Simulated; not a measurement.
**Quasiparticle gap of PbI2 (P-3m1)**

Wanted: the gap of PbI2 (P-3m1) with a many-body correction, and the time that it takes.

Main program and level: unnamed code; PBE, then G0W0 on it, plane waves, PAW.

## Step 1: The structure

It takes space group P-3m1 (No. 164, trigonal). The conventional cell has a = 4.555 Å, b = 4.555 Å, c = 6.977 Å, α = 90.00°, β = 90.00°, γ = 120.00°. Pb has 6 I at 3.21 Å nearest. Nearest to I lie 3 Pb at 3.21 Å. Farther neighbours and most contacts between anions are not listed.

The cell and positions come from the Crystallography Open Database and are kept as given unless a step says otherwise. Spin-orbit coupling is left out unless a step names it. The default PAW set here is soft_2. Its files were made with PBE.

## Step 2: Bands along the symmetry lines

Levels along a band path and on the mesh show where this functional puts the band edges.

This step: DFT, PBE, plane waves, PAW.

The input, input.yaml:

```yaml
crystal:
  lattice:
    - [4.555, 0.0, 0.0]
    - [-2.2775, 3.9447457142, 0.0]
    - [0.0, 0.0, 6.977]
  atoms:
    - { symbol: Pb, position: [0.0, 0.0, 0.0] }
    - { symbol: I, position: [0.3333333333, 0.6666666667, 0.265] }
    - { symbol: I, position: [0.6666666667, 0.3333333333, 0.735] }
kpoints:
  mp_grid: { grid: [6, 6, 4] }
  band_path:
    path:
      - [[0.0, 0.0, 0.0], [0.5, 0.0, 0.0], [0.33333333, 0.33333333, 0.0], [0.0, 0.0, 0.0], [0.0, 0.0, 0.5], [0.5, 0.0, 0.5], [0.33333333, 0.33333333, 0.5], [0.0, 0.0, 0.5]]
      - [[0.5, 0.0, 0.5], [0.5, 0.0, 0.0]]
      - [[0.33333333, 0.33333333, 0.5], [0.33333333, 0.33333333, 0.0]]
    npoints: 10
hamiltonian:
  xc: pbe
scf:
  occupations: { method: fermi_dirac, width: 0.02 }
  n_extra_bands: 5
output:
  eigenvalues: true
  write_density: true
  write_potential: true
  elf: true
  volumetric_format: npy
```

On the command line:

```sh
> dft run input.yaml --threads 3 --pin off --max-ram 92160MiB --backend cuda --events-out ev --progress --plain --runs-dir out --devices 1 --max-vram 13GiB  # rebuilt from the run's record
```

Numbers of over 12 decimals in the logs are rounded to 6 here.

Log:

```text
scf.n_extra_bands = 5 over 24 filled bands (N_el = 48.0): the run solves 29 bands
GPUs: using 1 of 1 available (devices: 1).
Engine: dft, x86_64-unknown-linux-gnu
Pseudopotentials: kind: paw
Pseudopotential: Pb, paw, valence charge 14, recommended cutoff 420 eV (normal), Pb.paw
Pseudopotential: I, paw, valence charge 17, recommended cutoff 420 eV (normal), I.paw
Functional definition: PBE
  parameter kappa = 0.804
  parameter beta = 0.066725
  exchange = pbe_x(kappa = kappa, mu = beta*pi^2/3)
  correlation = pbe_c(beta = beta)
device memory: the entry about to start is reckoned to put 1.5 GiB on a device that reports 38.8 GiB free (of which the cap on the GPU budget leaves the run 13.0 GiB)
GPU FFT provider: cuFFT
GPU libraries: cuBLAS 13.8.2, cuFFT 12.4.0, cuSOLVER 12.3.4
Crystal: 3 atoms, lattice volume = 125.365 Å³
Basis set: ecut = 420 eV, 2453 PW (Γ)
Bands: 29, of which v1, the nominal top of the filled ones, is band 24 counted from 1 (23 counted from 0)
Symmetry: 12 space group operations
Space group: P-3m1 (ITA 164), of the structure as read, at distance tolerance 5.0e-5 Å
k-points: 24 of 144
Non-local potential: Pb, projectors of the file, l = 0: 2, l = 1: 2, l = 2: 2, l = 3: 2
Non-local potential: I, projectors of the file, l = 0: 2, l = 1: 2, l = 2: 2, l = 3: 2
PAW form: soft (Blöchl's): semilocal exchange-correlation on the pseudo side does not see the compensation charge
PAW one-centre angular grid: Pb, 590 points (default); XC on 64 Gauss nodes
PAW one-centre angular grid: I, 590 points (default); XC on 64 Gauss nodes
Initial density: superposition of atomic densities (neutral atoms: chi_scale 0, normalization atom), corrected by the library's trained network
Initial wavefunctions: pseudopotential atomic-orbital guess
GPU buffer pool allocated for 49152 grid points (all kernels)
GPU transforms: local potential and band sums: pruned to the plane-wave sphere, on 30×32×48
Functional: x = pbe(κ = 0.804, μ = 0.219515), c = pbe(β = 0.066725)
SCF iter   1: F=—  HF=-26934.181357 eV  |F-HF|=—  |Δ(HF+E_count)|=         —  Δρ=6.03e-4  dr2=3.00e-4  ethr=1.77e-3  ⟨swp⟩=9.4  Hψ=3799  notcnv=0
preconditioner: auto → Resta (q_TF=auto, 2.325 Å⁻¹)  ε∞=2.7  [insulator: Δε(μ)=2.218 eV  Ē_g=13.441 eV  σ=0.020 eV  W_gap=1.00  n_scr=22 (ndim 8)  ℏωp=17.5 eV  f_vac=0.121  D(μ)=0.00/eV (n_scr^D=0)  ε∞_Penn≈2.7]
SCF iter   2: F=—  HF=-26934.181013 eV  |F-HF|=—  |Δ(HF+E_count)|=   3.44e-4  Δρ=3.77e-4  dr2=1.76e-4  ethr=6.25e-7  ⟨swp⟩=3.0  Hψ=1872  notcnv=0  defer=23
SCF iter   3: F=—  HF=-26934.181143 eV  |F-HF|=—  |Δ(HF+E_count)|=   1.29e-4  Δρ=2.30e-4  dr2=4.22e-5  ethr=3.66e-7  ⟨swp⟩=3.0  Hψ=1248  notcnv=0  defer=23
SCF iter   4: F=—  HF=-26934.181348 eV  |F-HF|=—  |Δ(HF+E_count)|=   2.05e-4  Δρ=5.60e-5  dr2=3.05e-6  ethr=8.79e-8  ⟨swp⟩=2.0  Hψ=1312  notcnv=0  defer=23
SCF iter   5: F=—  HF=-26934.181350 eV  |F-HF|=—  |Δ(HF+E_count)|=   2.19e-6  Δρ=3.28e-5  dr2=1.42e-6  ethr=6.35e-9  ⟨swp⟩=3.0  Hψ=1244  notcnv=0  defer=23
SCF iter   6: F=—  HF=-26934.181350 eV  |F-HF|=—  |Δ(HF+E_count)|=   3.17e-7  Δρ=1.04e-5  dr2=1.02e-7  ethr=2.96e-9  ⟨swp⟩=2.0  Hψ=1248  notcnv=0  defer=23
SCF iter   7: F=-26934.181350 eV  HF=-26934.181350 eV  |F-HF|=8.73e-11  |Δ(HF+E_count)|=   3.74e-8  Δρ=1.08e-6  dr2=1.55e-9  ethr=2.08e-10  ⟨swp⟩=7.9  Hψ=2146  notcnv=0
SCF 1 converged in 7 iterations: F = -26934.181350 eV  dr2 = 1.55e-9
  greatest PAW one-centre occupation: 0.999 electrons in one spin orbital (limit 2), on the I atom at site 2 (counted from 0), in its partial waves of l = 2
device memory: the entry about to start is reckoned to put 1.6 GiB on a device that reports 41.8 GiB free (of which the cap on the GPU budget leaves the run 13.0 GiB)
NSCF: frozen V_eff on 93 k-points
SCF converged after 7 iterations
Free energy (F): -26934.181350 eV
Harris-Foulkes:  -26934.181350 eV  (|F-HF|=8.73e-11)
Internal energy: -26934.181350 eV  (E = F + TS)
E sigma→0 (E₀):  -26934.181350 eV
Fermi energy:    6.271632 eV
--- Per-component energies (eV) ---
  E_band       = -870.791516
  E_kinetic    = 664.331155
  E_local      = -5494.362159  (includes V_loc(G=0)·N_el)
  E_nonlocal   = 168.040645
  E_hartree    = 2671.608632
  E_xc         = -477.278430
  E_vxc        = -389.779150  (∫ρ·V_xc dr)
  E_paw        = -20034.835838  (= ΣΔE_a)
  E_vpaw       = -1162.239163  (= ΣTr[D̂ρ^β])
  E_aug_tail   = 0.000029  (compensation charges beyond the density's cutoff)
  E_ewald      = -4431.685384
  E_smearing   = -0.000000  (= −TS)
  E_closure    = 0.000000  (closes the sum)
  Σ components = -26934.181350   (vs F -26934.181350, Δ=0.00e0)
--- Band table (eV; the first three rows and the last of 24) ---
  k-point 0: bands = [... 20 lower, 4.1314, 4.2225, 4.2225, 4.4456, 7.6208, 8.5174, 8.5174, 11.5697, ... 1 higher]
  k-point 1: bands = [... 20 lower, 4.0422, 4.3332, 4.3332, 4.8959, 7.5014, 8.4220, 8.4220, 11.6840, ... 1 higher]
  k-point 2: bands = [... 20 lower, 3.9965, 4.4008, 4.4008, 5.1626, 7.3783, 8.3307, 8.3307, 11.5786, ... 1 higher]
  k-point 23: bands = [... 20 lower, 2.4819, 4.3862, 4.3862, 5.0775, 8.5341, 8.5341, 9.3304, 12.2156, ... 1 higher]
```

Wall time 11 s (1 × NVIDIA H100 80GB HBM3 (shared by 6 runs) with 3 threads of AMD EPYC 7R13 (Zen 3), shared host); peak memory 0.97 GiB.

The column dr2 measures how far the density is from self-consistency, as an energy; F and HF (Harris–Foulkes) agree once it is small.

Numbers from this step:

| Item | Value |
| --- | --- |
| filled bands | 24 |
| gap | 2.216 eV |
| valence top at | A |
| conduction bottom at | A |
| least direct gap | 2.216 eV |

Over mesh and path the gap is 2.216 eV, direct, at k = (0.000, 0.000, 0.500).

Electronic bands along the path, in eV, zero at the top of the highest nominally filled band:

```csv
point,band 21,band 22,band 23,band 24,band 25,band 26,band 27,band 28
Γ,-1.03,-0.94,-0.94,-0.72,2.46,3.35,3.35,6.41
halfway,-1.72,-0.77,-0.73,-0.23,2.83,3.63,3.74,5.84
M,-2.10,-1.58,-0.79,-0.38,2.87,3.70,4.75,5.07
halfway,-2.31,-1.51,-1.31,-0.51,3.60,3.96,4.69,5.55
K,-2.33,-1.63,-1.63,-0.70,4.31,4.31,4.59,6.41
halfway,-1.39,-1.32,-0.74,-0.27,3.33,3.52,3.85,6.13
Γ,-1.03,-0.94,-0.94,-0.72,2.46,3.35,3.35,6.41
halfway,-1.12,-0.83,-0.83,-0.27,2.34,3.26,3.26,6.52
A,-1.17,-0.76,-0.76,0.00,2.22,3.17,3.17,6.42
halfway,-1.56,-1.36,-0.98,-0.44,3.15,3.77,4.02,6.07
L,-1.74,-1.35,-1.15,-0.67,3.24,3.74,4.16,5.80
halfway,-2.21,-0.93,-0.85,-0.39,3.37,3.68,3.97,6.35
H,-2.68,-0.78,-0.78,-0.09,3.37,3.37,4.17,7.05
halfway,-1.78,-1.19,-1.08,-0.22,3.17,3.88,4.05,6.16
A,-1.17,-0.76,-0.76,0.00,2.22,3.17,3.17,6.42
jump to L,-1.74,-1.35,-1.15,-0.67,3.24,3.74,4.16,5.80
halfway,-2.01,-1.14,-0.95,-0.74,3.10,3.92,4.17,5.42
M,-2.10,-1.58,-0.79,-0.38,2.87,3.70,4.75,5.07
jump to H,-2.68,-0.78,-0.78,-0.09,3.37,3.37,4.17,7.05
halfway,-2.53,-1.17,-1.17,-0.38,3.83,3.83,4.38,6.64
K,-2.33,-1.63,-1.63,-0.70,4.31,4.31,4.59,6.41
```

ELF in the ac plane at fractional y = 0.000, with atoms of Pb within 0.2 Å of it. It is the smooth field of the valence electrons, not physical close to the nuclei.

Ten even steps from '_' (0.00) to '@' (0.76), each cell a mean:
```
__..++==--..........--++--__
--==++==::::----::::--==++--
++++==::::==**##++--::--==++
==--::::==##@@@@%%**--::::--
......--**%%@@@@@@%%++::....
____..--##@@@@@@@@%%**::____
____..--##@@@@@@@@%%**::____
______::++##%%%%%%##==..____
______..::==++++==--::______
______________..____________
____________________________
________..::::::::....______
______::==**######**--..____
______--**%%@@@@@@%%++::____
____..==##@@@@@@@@%%**::____
......--**@@@@@@@@%%++::....
--::::::++%%@@@@@@##--::::--
++==--::--++##%%##==::::==++
==++++--::::====--::::==++++
..::++==::..........--++==..
____==++--..______..==++--__
```
Columns run along a (4.6 Å), rows up along c (7.0 Å). Atoms in or near the plane, at fractional coordinates: Pb at (0.00, 0.00).

Valence density in the ac plane at fractional y = 0.000, with atoms of Pb within 0.2 Å of it. It is the smooth field of the valence electrons, not physical close to the nuclei.

Ten steps, logarithmic in the rise over the least value, from '0' (0.00 × 1e0 e/Å³) to '9' (9.18 × 1e0 e/Å³), each cell a mean:
```
98642100112579
77531111112467
54321111111234
22111222211122
11111222221111
00011222221000
00001122211000
00001111110000
00000011100000
00000000000000
00000000000000
00000000000000
00000111110000
00001122211000
00011222211000
00011222221100
21111222221111
33211122111233
66421111112356
88632111112478
99742100012579
```
Columns run along a (4.6 Å), rows up along c (7.0 Å). Atoms in or near the plane, at fractional coordinates: Pb at (0.00, 0.00).

## Step 3: The quasiparticle correction

G0W0 replaces the xc potential by a self-energy built once from the orbitals of the start. Levels are corrected in the window of bands that the input names, at points of the mesh.

This step: G0W0 on PBE, plane waves, PAW.

input.yaml, the sections that differ from step 2:

```yaml
kpoints:
  mp_grid: { grid: [6, 6, 2] }
scf:
  occupations: { method: fixed }
gw:
  n_empty_bands: 805
  ecut_chi: 200.0
  qp_bands: [v2, c2]
  qp_kpoints: band_edges
  screening: { model: contour_deformation }
# crystal, hamiltonian: as in step 2
# output: removed
```

Log:

```text
GPUs: using 1 of 1 available (devices: 1).
[...]
GPU FFT provider: cuFFT
GPU libraries: cuBLAS 13.8.2, cuFFT 12.4.0, cuSOLVER 12.3.4
Crystal: 3 atoms, lattice volume = 125.365 Å³
Basis set: ecut = 420 eV, 2453 PW (Γ)
Bands: 29, of which v1, the nominal top of the filled ones, is band 24 counted from 1 (23 counted from 0)
Symmetry: 12 space group operations
[...]
k-points: 14 of 72
[...]
GPU buffer pool allocated for 49152 grid points (all kernels)
[...]
SCF iter   1: F=—  HF=-26934.180172 eV  |F-HF|=—  |Δ(HF+E_count)|=         —  Δρ=5.95e-4  dr2=2.74e-4  ethr=1.77e-3  ⟨swp⟩=5.0  Hψ=1594  notcnv=0  defer=37
[...]
SCF iter   6: F=-26934.179902 eV  HF=-26934.179902 eV  |F-HF|=7.50e-8  |Δ(HF+E_count)|=   3.35e-7  Δρ=9.52e-6  dr2=7.61e-8  ethr=2.08e-10  ⟨swp⟩=9.4  Hψ=2200  notcnv=0
SCF 1 converged in 6 iterations: F = -26934.179902 eV  dr2 = 7.61e-8
[...]
NSCF: frozen V_eff on 14 k-points, pencils in batches of 32, up to order 116
the band table was solved once the SCF had ended and its energy, with any forces and stress, was formed, with the checks that follow a solve (2125 applications of the Hamiltonian). They found nothing against the state; the energy, forces and stress were not computed again (output.eigenvalues in the input reference)
[...]
NSCF: frozen V_eff on 14 k-points
G₀W₀ screening: q 1/14
[... further progress lines ...]
SCF converged after 6 iterations
Free energy (F): -26934.179902 eV
[...]
Internal energy: -26934.179902 eV  (E = F + TS)
E sigma→0 (E₀):  -26934.179902 eV
Fermi energy:    5.163079 eV
[...]
--- Band table (eV; the first three rows and the last of 14) ---
  k-point 0: bands = [... 20 lower, 4.1318, 4.2229, 4.2229, 4.4461, 7.6211, 8.5177, 8.5177, 11.5702, ... 1 higher]
  k-point 1: bands = [... 20 lower, 3.9969, 4.4013, 4.4013, 5.1631, 7.3786, 8.3310, 8.3310, 11.5788, ... 1 higher]
  k-point 2: bands = [... 20 lower, 3.6884, 4.4149, 4.5206, 4.9283, 7.9828, 8.4197, 8.6833, 11.5457, ... 1 higher]
  k-point 13: bands = [... 20 lower, 2.4822, 4.3867, 4.3867, 5.0779, 8.5345, 8.5345, 9.3305, 12.2158, ... 1 higher]
--- G₀W₀: contour deformation, 7 samples at zero and on the imaginary axis and 1 off it, 72 q-points, 805 empty bands' worth ---
  eigenvalues of the whole cell's RPA ε∞ on this k-mesh (on a slab, of 1 + 4πα/V) = 4.6552, 6.2611, 6.2611; static W/v taken at q = 0 is 0.187983
  bands read: the sum over 829 bands ends inside a degenerate multiplet in 2 slots, whose members it reads at an even weight; the widest, k=0: bands 829 to 830 (counted from 1) at 1/2 each
  gw.qp_kpoints: band_edges: 12 of 14 stored k-points solved, in 1 pass; an edge of the gap read off the rows below is read off those points alone
    valence top: of the k-points left out ik 5 came nearest to being solved in a further pass, in band 24 (counted from 1, as in the quasiparticle table): it holds the edge there only if its correction is more favourable than any solved in that band by at least 0.628 eV; those differ by 0.060 eV
    conduction bottom: of the k-points left out ik 5 came nearest to being solved in a further pass, in band 25 (counted from 1, as in the quasiparticle table): it holds the edge there only if its correction is more favourable than any solved in that band by at least 1.056 eV; those differ by 0.076 eV
    ik  band        ε_KS         Σx   Σc(E_QP)       V_xc       Z   E_QP_lin       E_QP  E_QP is
     0    23      4.2229   -17.3307     1.7932   -14.5222  0.7471     3.1837     3.2076  root
     0    24      4.4461   -17.3332     1.7312   -14.6333  0.7464     3.4558     3.4775  root
     0    25      7.6211    -7.5749    -3.4957   -11.1275  0.7940     7.6780     7.6779  root
     0    26      8.5177    -8.5380    -3.6734   -12.3743  0.7806     8.6811     8.6807  root
     1    23      4.4013   -17.4463     1.7076   -14.7289  0.7505     3.3691     3.3914  root
     1    24      5.1631   -17.2543     0.9577   -15.3454  0.7667     4.1966     4.2119  root
     1    25      7.3786    -7.4350    -3.5020   -10.9899  0.7981     7.4315     7.4315  root
     1    26      8.3310    -8.3270    -3.5672   -12.0476  0.7850     8.4847     8.4844  root
     2    23      4.5206   -17.4386     1.7200   -14.7286  0.7483     3.5086     3.5306  root
     2    24      4.9283   -17.3429     1.1865   -15.1848  0.7613     3.9392     3.9569  root
     2    25      7.9828    -7.8066    -3.5705   -11.4698  0.7907     8.0755     8.0754  root
     2    26      8.4197    -8.4638    -3.6371   -12.2207  0.7838     8.5397     8.5394  root
     3    23      4.2821   -17.3017     1.7803   -14.5078  0.7477     3.2449     3.2686  root
     3    24      4.9425   -16.9738     1.0761   -14.9402  0.7636     3.9684     3.9850  root
     3    25      8.0303    -8.2490    -3.5644   -11.8960  0.7890     8.1129     8.1128  root
     3    26      8.6617    -8.7806    -3.6592   -12.6077  0.7795     8.8300     8.8295  root
     4    23      4.4105   -17.4688     1.7365   -14.7203  0.7494     3.3756     3.3985  root
     4    24      4.8427   -17.0894     1.2294   -14.8798  0.7606     3.8441     3.8626  root
     4    25      8.0385    -7.8833    -3.5770   -11.5501  0.7905     8.1284     8.1282  root
     4    26      8.8471    -8.7283    -3.6896   -12.5937  0.7779     9.0234     9.0230  root
     6    23      4.3780   -17.4412     1.7477   -14.6782  0.7491     3.3395     3.3627  root
     6    24      4.7792   -17.1173     1.3057   -14.8228  0.7592     3.7711     3.7903  root
     6    25      8.0300    -7.7035    -3.5632   -11.3567  0.7912     8.1201     8.1200  root
     6    26      8.8615    -8.6351    -3.6598   -12.4669  0.7790     9.0339     9.0335  root
     7    23      4.0131   -17.1075     1.9308   -14.1493  0.7423     2.9588     2.9857  root
     7    24      4.4964   -17.1126     1.5541   -14.5469  0.7526     3.4624     3.4848  root
     7    25      8.4003    -8.0661    -3.5912   -11.7249  0.7865     8.4681     8.4680  root
     7    26      8.9040    -7.9709    -3.6556   -11.7773  0.7811     9.0552     9.0548  root
     8    23      4.4231   -17.3313     1.7651   -14.5604  0.7477     3.3941     3.4173  root
     8    24      4.8902   -17.0411     1.1559   -14.9109  0.7620     3.8982     3.9160  root
     8    25      8.4958    -8.6772    -3.6203   -12.4009  0.7847     8.5994     8.5992  root
     8    26      8.6866    -8.6771    -3.7610   -12.5893  0.7780     8.8381     8.8377  root
     9    23      4.0847   -16.9871     1.8655   -14.1001  0.7437     3.0369     3.0631  root
     9    24      4.9473   -17.3289     1.1975   -15.1582  0.7615     3.9565     3.9741  root
     9    25      8.3376    -8.2443    -3.6198   -11.9920  0.7858     8.4658     8.4655  root
     9    26      9.0477    -9.1480    -3.8484   -13.1499  0.7728     9.2016     9.2012  root
    10    23      3.9633   -16.8159     1.9027   -13.8933  0.7422     2.9164     2.9433  root
    10    24      4.6805   -16.9207     1.3143   -14.6150  0.7582     3.6694     3.6892  root
    10    25      8.7502    -8.7479    -3.7387   -12.6155  0.7792     8.8793     8.8790  root
    10    26      9.0858    -8.9280    -3.7702   -12.8734  0.7749     9.2615     9.2609  root
    11    23      4.2655   -17.2586     1.8284   -14.4136  0.7458     3.2244     3.2489  root
    11    24      4.8183   -17.1186     1.2410   -14.8962  0.7601     3.8184     3.8370  root
    11    25      8.5285    -8.2113    -3.6388   -11.9598  0.7844     8.6384     8.6382  root
    11    26      8.8949    -8.6088    -3.7520   -12.5112  0.7780     9.0456     9.0453  root
    13    23      4.3867   -17.4043     1.7819   -14.6073  0.7476     3.3479     3.3715  root
    13    24      5.0779   -17.3909     1.1292   -15.2883  0.7630     4.0873     4.1046  root
    13    25      8.5345    -8.0406    -3.6389   -11.8026  0.7851     8.6578     8.6575  root
    13    26      8.5345    -8.0406    -3.6389   -11.8026  0.7851     8.6578     8.6575  root
```

Run time: 95 s. Hardware: 1 × NVIDIA H100 80GB HBM3 (shared by 6 runs) with 3 threads; peak memory 3 GiB.

This step gave:

* bands summed: 829
* RPA ε∞ on this mesh (eigenvalues): 4.655, 6.261, 6.261
* plane waves in the screening matrix: 797
* q-points in the mesh: 72
* G0W0 gap over the corrected points: 3.220 eV
* k of the valence top: 0, 0, -0.5
* k of the conduction bottom: 0, 0, -0.5
* starting gap on the mesh: 2.215 eV
* Z at the valence top: 0.7667
* Z at the conduction bottom: 0.7981
* least direct G0W0 gap over the corrected points: 3.220 eV

Over 12 of 14 irreducible mesh points the G0W0 gap is 3.220 eV, direct, at k = (0.000, 0.000, -0.500). The PBE gap of this run on the mesh is 2.215 eV. The two states that bound the G0W0 gap lie that far apart at the start, so the correction of the gap is 3.220 − 2.215 = +1.005 eV. The start of this run differs from the step before in mesh (6×6×4 and 6×6×2).

Labels follow the order of the start: v1 is the top filled band, c1 the lowest empty one; levels that stay degenerate share a row, the window can cut a multiplet, doubted levels are not marked in this list, bands outside the window were not corrected, and the list may be a part of the corrected levels. The levels before and after the correction (eV, zero at the valence-band top of each column):

|  | conduction bottom | valence top |
| --- | --- | --- |
| Kohn-Sham | 2.22 | 0.00 |
| G0W0 | 3.22 | 0.00 |

```
                   level  occupation  energy (eV)
Kohn-Sham  (0 0 -0.5) v2           2       -0.762
Kohn-Sham  (0 0 -0.5) v1           2        0.000
Kohn-Sham  (0 0 -0.5) c1           0        2.215
Kohn-Sham  (0 0 -0.5) c2           0        3.168
     G0W0  (0 0 -0.5) v2           2       -0.820
     G0W0  (0 0 -0.5) v1           2        0.000
     G0W0  (0 0 -0.5) c1           0        3.220
     G0W0  (0 0 -0.5) c2           0        4.272
```

The parts of the quasiparticle energy for the two states that bound the G0W0 gap, in eV on the run's own scale (QP = start + Σx + Σc − Vxc, with Σc at the quasiparticle energy):

| edge | k | band | start | Σx | Σc | Vxc | Z | QP |
| --- | --- | --- | --- | --- | --- | --- | --- | --- |
| valence top | (0.000, 0.000, -0.500) | 24 | 5.163 | −17.254 | 0.958 | −15.345 | 0.767 | 4.212 |
| conduction bottom | (0.000, 0.000, -0.500) | 25 | 7.379 | −7.435 | −3.502 | −10.990 | 0.798 | 7.431 |

[end of part 1 of 2]

[Paths, hosts, dates, memory and timing lines, banners, echoed tables and standing remarks are left out of the program output.]

[Logs are printed without paths, hosts, clocks, repeated set-up lines and the standing remarks that a program may print on its own settings, such as how far it seeks lower states.]

[Runs of the session that timed out or met a known fault of the program may be left out.]

[Cells called generated may have been cut or substituted from an entry of the Crystallography Open Database or the Materials Project.]

[Hosts, paths, dates, database ids (printed as entryN), source tags and the programs' standing remarks are cut or masked in the printed files.]

[Where an RPA ε∞ is given, it is that of the G0W0 mesh and is not shown converged in it. Names of k-points follow the symmetry that the program found, which can be lower than the space group named. Band edges on a path are those of the sampled points; other points can move an edge, and change direct to indirect where valleys lie close.]

[Hybrid gaps are those of their k-mesh and are not shown converged in it.]
